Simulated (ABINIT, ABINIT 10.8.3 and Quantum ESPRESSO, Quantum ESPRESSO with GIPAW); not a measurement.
# Shieldings in LiF (Griceite) in space group Fm-3m from a nuclear dipole's orbital moment

Wanted: shieldings of LiF (Griceite) in space group Fm-3m from two unrelated programs, to see how far they agree and what the ZORA terms of the valence add.

Main program and level: ABINIT 10.8.3 and Quantum ESPRESSO with GIPAW; DFT, plane-wave PAW; levels as the steps name them.

### 1. Set-up

Symmetry: Fm-3m, No. 225, cubic system. The conventional cell has a = 4.028 Å, b = 4.028 Å, c = 4.028 Å, α = 90.00°, β = 90.00°, γ = 90.00°. Nearest to F lie 6 Li at 2.01 Å. Li has 6 F at 2.01 Å nearest. Farther neighbours and most contacts between anions are not listed.

### 2. GIPAW: ground state

The first road is linear response to a uniform field, which keeps the symmetry and yields every site at once.

A patched development version of Quantum ESPRESSO; PAW files made with ld1.x from the pslibrary 1.0.0 recipes.

run_scf.py reads:

```python
from ase import Atoms
from ase.calculators.espresso import Espresso, EspressoProfile

atoms = Atoms(
    ['F', 'Li'],
    cell=[
        [0.00000000, 2.01400000, 2.01400000],
        [2.01400000, 0.00000000, 2.01400000],
        [2.01400000, 2.01400000, 0.00000000],
    ],
    scaled_positions=[
        [0.50000000, 0.50000000, 0.50000000],
        [0.00000000, 0.00000000, 0.00000000],
    ],
    pbc=True,
)
atoms.calc = Espresso(
    profile=EspressoProfile(command='mpirun -np 4 pw.x -nk 4', pseudo_dir='./'),
    pseudopotentials={
        'F': 'F.pbe-n-kjpaw_psl.1.0.0-gipaw.UPF',
        'Li': 'Li.pbe-sl-kjpaw_psl.1.0.0-gipaw.UPF',
    },
    input_data={
        'control': {'calculation': 'scf', 'prefix': 'x', 'outdir': './tmp/'},
        'system': {'ecutwfc': 55, 'ecutrho': 330, 'nbnd': 7},
        'electrons': {'conv_thr': 1.0e-10, 'mixing_beta': 0.7, 'electron_maxstep': 100},
    },
    kpts=(7, 7, 7),
    koffset=(0, 0, 0),
)
print('energy', atoms.get_potential_energy(), 'eV')
```

ASE writes espresso.pwi from it and starts pw.x; the output below is espresso.pwo.

espresso.pwi reads:

```
&CONTROL
   calculation      = 'scf'
   outdir           = './tmp/'
   prefix           = 'x'
   pseudo_dir       = './'
/
&SYSTEM
   nbnd             = 7
   ecutwfc          = 55
   ecutrho          = 330
   ntyp             = 2
   nat              = 2
   ibrav            = 0
/
&ELECTRONS
   electron_maxstep = 100
   conv_thr         = 1e-10
   mixing_beta      = 0.7
/
&IONS
/
&CELL
/
&FCP
/
&RISM
/
ATOMIC_SPECIES
F 18.998403163 F.pbe-n-kjpaw_psl.1.0.0-gipaw.UPF
Li 6.94 Li.pbe-sl-kjpaw_psl.1.0.0-gipaw.UPF

K_POINTS automatic
7 7 7  0 0 0

CELL_PARAMETERS angstrom
0.00000000000000 2.01400000000000 2.01400000000000
2.01400000000000 0.00000000000000 2.01400000000000
2.01400000000000 2.01400000000000 0.00000000000000

ATOMIC_POSITIONS angstrom
F 2.0140000000 2.0140000000 2.0140000000  
Li 0.0000000000 0.0000000000 0.0000000000
```

Run with:

```
python run_scf.py
```

Numbers of over 12 decimals in the logs are rounded to 6 here.

Log:

```text
Warning: card &CELL ignored
Warning: card &FCP ignored
Warning: card &RISM ignored

     using ibrav=0 with symmetry is DISCOURAGED, use correct ibrav instead

     bravais-lattice index     =            0
     lattice parameter (alat)  =       5.3824  a.u.
     unit-cell volume          =     110.2567 (a.u.)^3
     number of atoms/cell      =            2
     number of atomic types    =            2
     number of electrons       =        10.00
     number of Kohn-Sham states=            7
     kinetic-energy cutoff     =      55.0000  Ry
     charge density cutoff     =     330.0000  Ry
     scf convergence threshold =      1.0E-10
     mixing beta               =       0.7000
     number of iterations used =            8  plain     mixing
     Exchange-correlation= SLA-PW-PBX-PBC
                           (   1   4   3   4   0   0   0)
[...]
F                 7.00    18.99840     F ( 1.00)
     Li                3.00     6.94000     Li( 1.00)

     48 Sym. Ops., with inversion, found
[...]
number of k points=    20
[...]
Dense  grid:    11191 G-vectors     FFT dimensions: (  32,  32,  32)

     Smooth grid:     5985 G-vectors     FFT dimensions: (  25,  25,  25)

     Check: negative core charge=   -0.000003

     Initial potential from superposition of free atoms

     starting charge       9.9954, renormalised to      10.0000
     Starting wfcs are    9 randomized atomic wfcs

     Self-consistent Calculation

     iteration #  1     ecut=    55.00 Ry     beta= 0.70
     Davidson diagonalization with overlap
     ethr =  1.00E-02,  avg # of iterations =  3.2

     total energy              =     -74.63073483 Ry
     estimated scf accuracy    <       0.12558139 Ry

     iteration #  2     ecut=    55.00 Ry     beta= 0.70
     Davidson diagonalization with overlap
     ethr =  1.26E-03,  avg # of iterations =  2.0

     total energy              =     -74.66477485 Ry
     estimated scf accuracy    <       0.09673475 Ry

     iteration #  3     ecut=    55.00 Ry     beta= 0.70
     Davidson diagonalization with overlap
     ethr =  9.67E-04,  avg # of iterations =  2.0

     total energy              =     -74.68486716 Ry
     estimated scf accuracy    <       0.00059733 Ry

[...]
total energy              =     -74.68520857 Ry
[...]
iteration #  9     ecut=    55.00 Ry     beta= 0.70
     Davidson diagonalization with overlap
     ethr =  5.24E-10,  avg # of iterations =  1.0

     total energy              =     -74.68520857 Ry
     estimated scf accuracy    <          5.1E-09 Ry

     iteration # 10     ecut=    55.00 Ry     beta= 0.70
     Davidson diagonalization with overlap
     ethr =  5.12E-11,  avg # of iterations =  3.6

     The highest empty levels of an scf can be off by 1 eV or more

     End of self-consistent calculation
     [one-electron energies left out]

     highest occupied, lowest unoccupied level (ev):     0.8445    9.9195

!    total energy              =     -74.68520858 Ry
     total all-electron energy =      -215.097938 Ry
     estimated scf accuracy    <          2.1E-11 Ry

     The total energy is the sum of the following terms:
     one-electron contribution =     -27.07431284 Ry
     hartree contribution      =      17.81036466 Ry
     xc contribution           =     -13.38643748 Ry
     ewald contribution        =     -40.94827666 Ry
     one-center paw contrib.   =     -11.08654625 Ry

     convergence has been achieved in  10 iterations
[...]
JOB DONE.
```

Elapsed: 4.1 s, on 4 MPI ranks of Arm Neoverse N1, shared host; peak memory 0.32 GiB; 12 s of CPU time.

### 3. GIPAW: response

nmr.in reads:

```
&inputgipaw
  job = 'nmr'
  prefix = 'x'
  tmp_dir = './tmp/'
  restart_mode = 'from_scratch'
  verbosity = 'low'
  q_gipaw = 0.01
  spline_ps = .true.
  conv_threshold = 1.0d-14
  use_nmr_macroscopic_shape = .false.
  pawproj(1) = .true.
  pawproj(2) = .true.
/
```

Run with:

```
mpirun -np 4 gipaw.x -in nmr.in > nmr.out
```

Log:

```text
[banner, memory and clock lines left out]
[a note of our patched build left out]

     Parallelizing q-star over 1 images

     IMPORTANT: XC functional enforced from input :
     Exchange-correlation= PBE
                           (   1   4   3   4   0   0   0)
     Any further DFT definition will be discarded
     Please, verify this is what you really want

     Check: negative core charge=   -0.000003
[...]
alpha_pv=     81.7834 eV

     spline_ps is .false., expect some extrapolation errors

     q-space interpolation up to    66.00 Rydberg

     GIPAW job: nmr
     NMR macroscopic correction: no
[...]
Computing the magnetic susceptibility     isolve=0    ethr=  0.1000E-13
     Starting from scratch
     k-point #    1 of    20      pool #  1    cpu time:       0.6
[...]
End of magnetic susceptibility calculation

     f-sum rule (1st term):
            -7.5175         -0.0000          0.0000
             0.0000         -7.5175          0.0000
             0.0000          0.0000         -7.5175

     f-sum rule (2nd term):
            -0.3407          0.0000          0.0000
             0.0000         -0.3407          0.0000
             0.0000          0.0000         -0.3407

     f-sum rule (should be    -7.8557):
            -7.8582         -0.0000          0.0000
             0.0000         -7.8582          0.0000
             0.0000          0.0000         -7.8582

[... susceptibilities left out ...]
     Contributions to the NMR chemical shifts: -------------------------------

     Macroscopic shape contribution in ppm:                    0.00
             0.0000          0.0000          0.0000
             0.0000          0.0000          0.0000
             0.0000          0.0000          0.0000

     Core contribution in ppm:

     Atom  1  F   pos: (  0.707107  0.707107  0.707107)  core sigma:         306.42
     Atom  2  Li  pos: (  0.000000  0.000000  0.000000)  core sigma:           0.00

     Bare contribution in ppm:

     Atom  1  F   pos: (  0.707107  0.707107  0.707107)  bare sigma:         102.99
[...]
Atom  2  Li  pos: (  0.000000  0.000000  0.000000)  bare sigma:          12.12
[...]
Diamagnetic contribution in ppm:

     Atom  1  F   pos: (  0.707107  0.707107  0.707107)  dia sigma:          43.35
[...]
Atom  2  Li  pos: (  0.000000  0.000000  0.000000)  dia sigma:          70.72
[...]
Paramagnetic contribution in ppm:

     Atom  1  F   pos: (  0.707107  0.707107  0.707107)  para sigma:         206.72
[...]
Atom  2  Li  pos: (  0.000000  0.000000  0.000000)  para sigma:          -1.46
[...]
Paramagnetic US occ-occ contribution in ppm:

     Atom  1  F   pos: (  0.707107  0.707107  0.707107)  para_oo sigma:          -0.70
[...]
Atom  2  Li  pos: (  0.000000  0.000000  0.000000)  para_oo sigma:          -0.01
[...]
Paramagnetic US L_R Q_R contribution in ppm:

     Atom  1  F   pos: (  0.707107  0.707107  0.707107)  para_lq sigma:        -296.94
[...]
Atom  2  Li  pos: (  0.000000  0.000000  0.000000)  para_lq sigma:          -0.24
[...]
Total NMR chemical shifts in ppm: ---------------------------------------
     (adopting the Simpson convention for anisotropy and asymmetry)-----------

     Atom  1  F   pos: (  0.707107  0.707107  0.707107)  Total sigma:         361.84
[...]
F       1    anisotropy:      0.00    eta:    0.0000
[...]
Atom  2  Li  pos: (  0.000000  0.000000  0.000000)  Total sigma:          81.13
[...]
Li      2    anisotropy:      0.00    eta:    0.0000
[...]
```

It took 21 s on 4 MPI ranks; peak memory 0.18 GiB.

[end of part 1 of 2]

[Banner, clock, file and dataset-listing lines were taken out of the logs.]

[Logs are printed without paths, hosts, clocks, repeated set-up lines and the standing remarks that a program may print on its own settings, such as how far it seeks lower states.]

[Hosts, paths, dates, database ids (printed as entryN), source tags and the programs' standing remarks are cut or masked in the printed files.]

[This study's Quantum ESPRESSO runs used a patched development version (8.0dev).]
